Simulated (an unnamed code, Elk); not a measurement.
# Polarisability and absorbance of two-dimensional SnS2 (model structure), part 2 of 3

Wanted: the polarisability per area and the absorbance of a SnS2 (model structure) sheet. The structure is a model built here, which may or may not match a known phase. The cell is first relaxed with the unnamed code.

Elk 11.2.3 (patched build); DFT, PBE, all-electron APW+lo, Dirac cores, scalar-relativistic bands, independent-particle optical response without local fields.

So far: The starting structure; Relaxation.

**3. Ground state**

The self-consistent density comes first; it also tells whether there is a gap, which decides the occupations and the need for a Drude term.

This step: DFT, PBE, all-electron APW+lo, Dirac cores, scalar-relativistic bands, ground state (Elk 11.2.3 (patched build)).

The cell differs from the one that the last finished run ended in (c 29.711 → 18.810 Å).

Contents of elk.in:

```
tasks
  0
  120

xctype
  20

nempty
  30

lorbcnd
  .true.

rgkmax
  7.0

swidth
  0.0018375

maxscl
  100

epsengy
  1e-05

sppath
  './'

avec
  7.151081544201 0.000000000000 0.000000000000
  0.000000000000 7.151081544201 0.000000000000
  0.000000000000 0.000000000000 35.545694622605

atoms
  2
  'Sn.in'
  1
  0.000000000000 0.500000000000 0.500000000000   0.000 0.000 0.000
  'S.in'
  2
  1.000000000000 0.000000000000 0.581797227300   0.000 0.000 0.000
  0.500000000000 0.500000000000 0.418202772700   0.000 0.000 0.000

ngridk
  15 15 1
```

On the command line:

```bash
$ OMP_NUM_THREADS=4 elk
```

Numbers of over 12 decimals in the logs are rounded to 6 here.

Output:

```text
┌─────────────────────────┐
│ Elk code version 11.2.3 │
└─────────────────────────┘

All units are atomic (Hartree, Bohr, etc.)

┌─────────────────────────────────────────────────┐
│ Ground-state run starting from atomic densities │
└─────────────────────────────────────────────────┘

Lattice vectors :
   7.151081544       0.000000000       0.000000000
   0.000000000       7.151081544       0.000000000
   0.000000000       0.000000000       35.54569462

Reciprocal lattice vectors :
  0.8786342693       0.000000000       0.000000000
   0.000000000      0.8786342693       0.000000000
   0.000000000       0.000000000      0.1767636102

Unit cell volume      :    1817.734568
Brillouin zone volume :   0.1364611852

Muffin-tin inner radius fraction :   0.1000000000E-01

Nuclei treated as point charges

Species : 1 (Sn)
 parameters loaded from : Sn.in
 name : tin
 nuclear charge    :   -50.00000000
 electronic charge :    50.00000000
 atomic mass :    216395.0922
 muffin-tin radius :    2.469187743
 number of radial points in muffin-tin :   1193
 inner part over the whole radius :   0.9928647984E-02
 number on inner part of muffin-tin    :    849
 approximate nuclear radius :   0.8828114845E-04
 number of mesh points to nuclear radius :    429
 atomic positions (lattice), magnetic fields (Cartesian) :
  1 :   0.00000000  0.00000000  0.00000000    0.00000000  0.00000000  0.00000000

Species : 2 (S)
 parameters loaded from : S.in
 name : sulphur
 nuclear charge    :   -16.00000000
 electronic charge :    16.00000000
 atomic mass :    58450.91931
 muffin-tin radius :    2.089312705
 number of radial points in muffin-tin :    793
 inner part over the whole radius :   0.9854310220E-02
 number on inner part of muffin-tin    :    553
 approximate nuclear radius :   0.6195814986E-04
 number of mesh points to nuclear radius :    251
 atomic positions (lattice), magnetic fields (Cartesian) :
  1 :   0.00000000  0.50000000  0.08179723    0.00000000  0.00000000  0.00000000
  2 :   0.50000000  0.00000000  0.91820277    0.00000000  0.00000000  0.00000000

Total number of atoms per unit cell :    3
Total muffin-tin volume :    139.4658213
 ratio of muffin-tin to unit cell volume :   0.7672507513E-01

Spin treatment :
 spin-unpolarised

Number of Bravais lattice symmetries :   16
Number of crystal symmetries         :    8
Crystal has no inversion symmetry
Complex Hermitian eigensolver will be used

k-point grid :     15    15     1
k-point offset :    0.000000000       0.000000000       0.000000000
k-point set is reduced with full crystal symmetry group
Total number of k-points :       36

Muffin-tin radius times maximum |G+k| :    7.000000000
 using average radius
Maximum |G+k| for APW functions       :    3.158933550
Maximum (1/2)|G+k|²                   :    4.989430585
Maximum |G| for potential and density :    12.00000000
Constant for pseudocharge density :    7
 order of it for each species :   14  14
 order of it for pair densities of each species (exact exchange by exxq0 0: 14) :   12   8
Radial integration step length :    1

G-vector grid sizes :     28    28   140
Number of G-vectors :    53175

Maximum angular momentum used for
 APW functions            :    8
 outer part of muffin-tin :    6
 inner part of muffin-tin :    2

Total nuclear charge    :   -82.00000000
Total core charge       :    50.00000000
Total valence charge    :    32.00000000
Total excess charge     :    0.000000000
Total electronic charge :    82.00000000

Effective Wigner radius, rₛ :    1.742646646

Number of empty states         :     90
Total number of valence states :    107
Total number of core states    :     50

Conduction state local-orbitals added automatically
Third-order local-orbitals added for an l without core states : F
Total number of local-orbitals :    174

Exchange-correlation functional :     20     0     0
 Perdew-Burke-Ernzerhof, Phys. Rev. Lett. 77, 3865 (1996)
 gradient requirement :    1
 generalised gradient approximation (GGA)

Smearing type :    3
 Fermi-Dirac
Smearing width :   0.1837500000E-02
Effective electronic temperature (K) :    580.2366081

Mixing type :    3
 Broyden mixing, J. Phys. A: Math. Gen. 17, L317 (1984)

Kohn-Sham potential initialised from atomic data

┌──────────────────────────────┐
│ Self-consistent loop started │
└──────────────────────────────┘

┌─────────────────┐
│ Loop number : 1 │
└─────────────────┘

Energies :
 Fermi                       :    -0.164479
 sum of occupied eigenvalues :     -4206.0119378464
 electron kinetic            :      7306.7038699007
 core electron kinetic       :      7044.0180133615
 Coulomb                     :     -14067.728640378
 Coulomb potential           :     -11233.797728386
 nuclear-nuclear             :      932.90318934184
 electron-nuclear            :     -18770.535781342
 Hartree                     :      3769.9039516219
 Madelung                    :     -8450.8297761851
 xc potential                :     -278.91807936098
 exchange                    :     -212.73235106440
 correlation                 :     -3.940980
 electron entropic           :    -0.46164258573416E-11
 total energy                :     -6977.6981015089

Density of states at Fermi energy :   0.5965879527E-07
 (states/Hartree/unit cell)

Estimated indirect band gap :   0.7833346092E-01
 from k-point 8 to k-point 1
Estimated direct band gap   :   0.8584240190E-01
 at k-point 1

Charges :
 core                        :    50.00000000
 valence                     :    32.00000000
 interstitial                :    5.769033376
 muffin-tins (core leakage)
  species : 1 (Sn)
   atom 1                    :    47.55748495     (  0.1503972809E-03)
  species : 2 (S)
   atom 1                    :    14.33674084     (  0.1443217072E-03)
   atom 2                    :    14.33674084     (  0.1443217072E-03)
 total in muffin-tins        :    76.23096662
 total calculated charge     :    81.99966454
 total charge                :    82.00000000
 error                       :   0.3354645306E-03

┌─────────────────┐
│ Loop number : 2 │
└─────────────────┘

Energies :
 Fermi                       :    -0.163693
 sum of occupied eigenvalues :     -4206.0381409948
 electron kinetic            :      7306.4907015669
 core electron kinetic       :      7043.8464699002
 Coulomb                     :     -14067.748644856
 Coulomb potential           :     -11233.647340073
 nuclear-nuclear             :      932.90318934184
 electron-nuclear            :     -18770.725547063
 Hartree                     :      3770.0737128647
 Madelung                    :     -8450.9249748197
 xc potential                :     -278.88150248859
 exchange                    :     -212.73161700467
 correlation                 :     -3.941080
 electron entropic           :    -0.47340234181646E-11
 total energy                :     -6977.9306404326

Density of states at Fermi energy :   0.6123932603E-07
 (states/Hartree/unit cell)

Estimated indirect band gap :   0.7781496496E-01
 from k-point 8 to k-point 1
Estimated direct band gap   :   0.8536117423E-01
 at k-point 1

Charges :
 core                        :    50.00000000
 valence                     :    32.00000000
 interstitial                :    5.771936773
 muffin-tins (core leakage)
  species : 1 (Sn)
   atom 1                    :    47.56364686     (  0.1502560329E-03)
  species : 2 (S)
   atom 1                    :    14.33220818     (  0.1444070181E-03)
   atom 2                    :    14.33220818     (  0.1444070181E-03)
 total in muffin-tins        :    76.22806323
 total calculated charge     :    81.99966411
 total charge                :    82.00000000
 error                       :   0.3358945454E-03

RMS change in Kohn-Sham potential (target) :   0.3668839656     (  0.1000000000E-05)
Absolute change in total energy (target)   :   0.2325389237     (  0.1000000000E-04)

[... 13 loops left out ...]

┌──────────────────┐
│ Loop number : 16 │
└──────────────────┘

Energies :
 Fermi                       :    -0.97749731870777E-01
 sum of occupied eigenvalues :     -4203.6495255391
 electron kinetic            :      7306.9234844753
 core electron kinetic       :      7043.3236685447
 Coulomb                     :     -14067.804328387
 Coulomb potential           :     -11228.511317207
 nuclear-nuclear             :      932.90318934184
 electron-nuclear            :     -18775.936398592
 Hartree                     :      3775.2288808627
 Madelung                    :     -8453.5486697837
 xc potential                :     -282.06169280709
 exchange                    :     -212.67874674170
 correlation                 :     -3.943949
 electron entropic           :    -0.11272309659529E-08
 total energy                :     -6977.5035400049

Density of states at Fermi energy :   0.2032313423E-04
 (states/Hartree/unit cell)

Estimated indirect band gap :   0.5321584632E-01
 from k-point 8 to k-point 1
Estimated direct band gap   :   0.6302314479E-01
 at k-point 1

Charges :
 core                        :    50.00000000
 valence                     :    32.00000000
 interstitial                :    5.871518471
 muffin-tins (core leakage)
  species : 1 (Sn)
   atom 1                    :    47.83447199     (  0.1449525767E-03)
  species : 2 (S)
   atom 1                    :    14.14700477     (  0.1459793569E-03)
   atom 2                    :    14.14700477     (  0.1459793569E-03)
 total in muffin-tins        :    76.12848153
 total calculated charge     :    81.99964476
 total charge                :    82.00000000
 error                       :   0.3552379933E-03

RMS change in Kohn-Sham potential (target) :   0.2840318386E-07 (  0.1000000000E-05)
Absolute change in total energy (target)   :   0.3940202987E-05 (  0.1000000000E-04)

Convergence targets achieved

┌──────────────────┐
│ Loop number : 17 │
└──────────────────┘

Energies :
 Fermi                       :    -0.97749726502477E-01
 sum of occupied eigenvalues :     -4203.6495249148
 electron kinetic            :      7306.9234847602
 core electron kinetic       :      7043.3236685142
 Coulomb                     :     -14067.804328184
 Coulomb potential           :     -11228.511317319
 nuclear-nuclear             :      932.90318934184
 electron-nuclear            :     -18775.936398054
 Hartree                     :      3775.2288805286
 Madelung                    :     -8453.5486695243
 xc potential                :     -282.06169235643
 exchange                    :     -212.67874673268
 correlation                 :     -3.943949
 electron entropic           :    -0.11272319445051E-08
 total energy                :     -6977.5035395067

Density of states at Fermi energy :   0.2032315320E-04
 (states/Hartree/unit cell)

Estimated indirect band gap :   0.5321584264E-01
 from k-point 8 to k-point 1
Estimated direct band gap   :   0.6302314127E-01
 at k-point 1

Charges :
 core                        :    50.00000000
 valence                     :    32.00000000
 interstitial                :    5.871518456
 muffin-tins (core leakage)
  species : 1 (Sn)
   atom 1                    :    47.83447200     (  0.1449525767E-03)
  species : 2 (S)
   atom 1                    :    14.14700477     (  0.1459793568E-03)
   atom 2                    :    14.14700477     (  0.1459793568E-03)
 total in muffin-tins        :    76.12848154
 total calculated charge     :    81.99964476
 total charge                :    82.00000000
 error                       :   0.3552379980E-03

┌──────────────────────────────┐
│ Self-consistent loop stopped │
└──────────────────────────────┘

Warning : core states of species 1 leak from the muffin-tin :   0.1449525767E-03

Warning : core states of species 2 leak from the muffin-tin :   0.1459793568E-03

Warning : the occupied levels lie far from the species files' linearisation energy :   0.3763772254

Wrote STATE.OUT
```

Read-outs, printed or worked out from the files:

```
total energy           : -6978 Ha
Fermi energy           : -2.660 eV
DOS at the Fermi level : 7.47e-7 states/eV/cell
gap on the k-mesh      : 1.448 eV
direct gap on the mesh : 1.715 eV
```

There is a gap, 1.45 eV on this mesh (points off the mesh can give less), so no carriers' term is needed.

[end of part 2 of 3]

[Machine, clock and banner lines and Python warnings are left out of the logs.]

[Logs are printed without paths, hosts, clocks, repeated set-up lines and the standing remarks that a program may print on its own settings, such as how far it seeks lower states.]

[Hosts, paths, dates, database ids (printed as entryN), source tags and the programs' standing remarks are cut or masked in the printed files.]
